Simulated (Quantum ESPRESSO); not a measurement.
# Energy-loss spectra of MgTe at finite momentum, part 2 of 2

What would EELS show for MgTe at finite q?

Quantum ESPRESSO 7.5; DFT, PBE, plane waves with norm-conserving potentials (PseudoDojo), scalar-relativistic, Liouville-Lanczos linear response at finite momentum transfer.

So far. Step 2 (Ground state): There is a gap, 2.41 eV on this mesh (points off the mesh can give less).

**4. Loss function, TDDFT (continued)**

|q| = 0.30 Å⁻¹. The momentum lies along (1.00, 0.00, 0.00); sum at mesh points, not converged in k. The loss function −Im 1/ε(q,E), q = 0.30 Å⁻¹ by energy loss; read off at these points:

energy loss (eV), loss function −Im 1/ε(q,E), q = 0.30 Å⁻¹ and a bar:
```
      0.0       0.00 
      1.0       0.00 
      2.0       0.01 
      3.0       0.01 
      4.0       0.01 
      5.0       0.02 
      6.0       0.07 #
      7.0       0.17 ##
      8.0       0.28 ####
      9.0       0.42 ######
     10.0       0.64 #########
     11.0       0.98 ##############
     12.0       1.45 ####################
     13.0       1.96 ###########################
     13.8       2.16 ##############################
     14.0       2.15 ##############################
     15.0       1.85 ##########################
     16.0       1.38 ###################
     17.0       0.99 ##############
     18.0       0.70 ##########
     19.0       0.51 #######
     20.0       0.36 #####
     21.0       0.26 ####
     22.0       0.18 ###
     23.0       0.13 ##
     24.0       0.09 #
     25.0       0.06 #
     26.0       0.05 #
     27.0       0.04 #
     28.0       0.03 
     29.0       0.03 
     30.0       0.02 
     31.0       0.02 
     32.0       0.02 
     33.0       0.02 
     34.0       0.02 
     35.0       0.02 
     36.0       0.02 
     37.0       0.03 
     38.0       0.03 
     39.0       0.03 
     40.0       0.04 #
```

The loss function −Im 1/ε(q,E), q = 0.30 Å⁻¹ has its highest peak at 13.8 eV.

**5. Loss function, RPA**

The inverse dielectric function at finite momentum is what electrons and inelastic X-rays measure.

Contents of eels.in:

```
&lr_input
  prefix = 'x'
  outdir = './tmp'
  restart = .false.
/
&lr_control
  calculator = 'lanczos'
  itermax = 300
  q1 = 0.21824
  q2 = 0.0
  q3 = 0.0
  approximation = 'RPA_with_CLFE'
  pseudo_hermitian = .true.
/
```

Contents of spectrum.in:

```
&lr_input
  prefix = 'x'
  outdir = './tmp'
  eels = .true.
  itermax0 = 300
  itermax = 20000
  extrapolation = 'osc'
  epsil = 0.02205
  units = 1
  start = 0.0
  end = 40
  increment = 0.08
/
```

Command:

```console
mpirun -n 4 turbo_eels.x -nk 4 -in eels.in
turbo_spectrum.x -in spectrum.in
```

Output:

```text
[banner, memory and clock lines left out]

     IMPORTANT: XC functional enforced from input :
     Exchange-correlation= PBE
                           (   1   4   3   4   0   0   0)
     Any further DFT definition will be discarded

     G-vector sticks info

     I. Timrov, N. Vast, R. Gebauer, and S. Baroni,
     Electron energy loss and inelastic x-ray scattering cross sections
     from time-dependent density-functional perturbation theory
     Phys. Rev. B 88, 064301 (2013); ibid. 91, 139901 (2015).

     I. Timrov, N. Vast, R. Gebauer, and S. Baroni,
[...]
Lanczos iteration:    299
     alpha(00000299)=  0.000000
     beta (00000299)= 47.460879
     gamma(00000299)= 47.460879
     z1=       1  0.000000000000000E+00  0.000000000000000E+00

     Lanczos iteration:    300
     alpha(00000300)=  0.000000
     beta (00000300)= 47.657840
     gamma(00000300)= 47.657840
     z1=       1 -0.742830036364993E-02  0.658059896721866E-14
     End of Lanczos iterations

     Finished linear response calculation...

                                        0.00s GPU  (     150 calls)
                                        0.00s GPU  (    2850 calls)

     US routines

     EELS routines
                                        0.00s GPU  (     150 calls)
```

It took 8.2 min on 4 MPI ranks of Arm Neoverse V2, shared host; peak memory 0.37 GiB; 33 min of CPU time.

Numbers from this step:

```
f-sum rule violated by                                    : 73.12 %
centre of weight of the strongest loss peak in the window : 14.00 eV
```

|q| = 0.30 Å⁻¹. The momentum lies along (1.00, 0.00, 0.00); sum at mesh points, not converged in k. Loss function −Im 1/ε(q,E), q = 0.30 Å⁻¹ against energy loss; read off at these points:

```tsv
energy loss (eV)	loss function −Im 1/ε(q,E), q = 0.30 Å⁻¹
0	0
1	0.00264
2	0.00557
3	0.00920
4	0.0143
5	0.0232
6	0.0516
7	0.171
8	0.295
9	0.447
10	0.655
11	0.949
12	1.33
13	1.72
14	1.86
15	1.67
16	1.32
17	0.997
18	0.749
19	0.568
20	0.431
21	0.325
22	0.241
23	0.176
24	0.127
25	0.0929
26	0.0695
27	0.0538
28	0.0435
29	0.0367
30	0.0323
31	0.0296
32	0.0280
33	0.0273
34	0.0274
35	0.0282
36	0.0296
37	0.0318
38	0.0347
39	0.0385
40	0.0431
```

The centre of weight of the strongest loss peak goes from 13.9 to 14.0 eV, at about the same cost.

**6. Outcome**

```
centre of weight of the strongest loss peak in the window (loss function, TDDFT, q = 0.30 per Å) : 13.9 eV
centre of weight of the strongest loss peak in the window (loss function, RPA, q = 0.30 per Å)   : 14.0 eV
```

**Reading.** The centre of weight of the loss peak changes by under 1 % in “loss function, RPA”. At q = 0.30 Å⁻¹ the loss function has distinct maxima near 13.9 eV. Heights and fine structure depend on the k-mesh and the broadening typed, and on the length of the Lanczos chain. Spin-orbit coupling is left out although heavy atoms are present. The window ends at 40 eV, and stronger loss can lie above it. Excitons are missing, and the PBE gap shifts the onset of loss.

[Machine, clock, banner and «Message from routine» lines are left out of the logs.]

[Logs are printed without paths, hosts, clocks, repeated set-up lines and the standing remarks that a program may print on its own settings, such as how far it seeks lower states.]

[Hosts, paths, dates, database ids (printed as entryN), source tags and the programs' standing remarks are cut or masked in the printed files.]
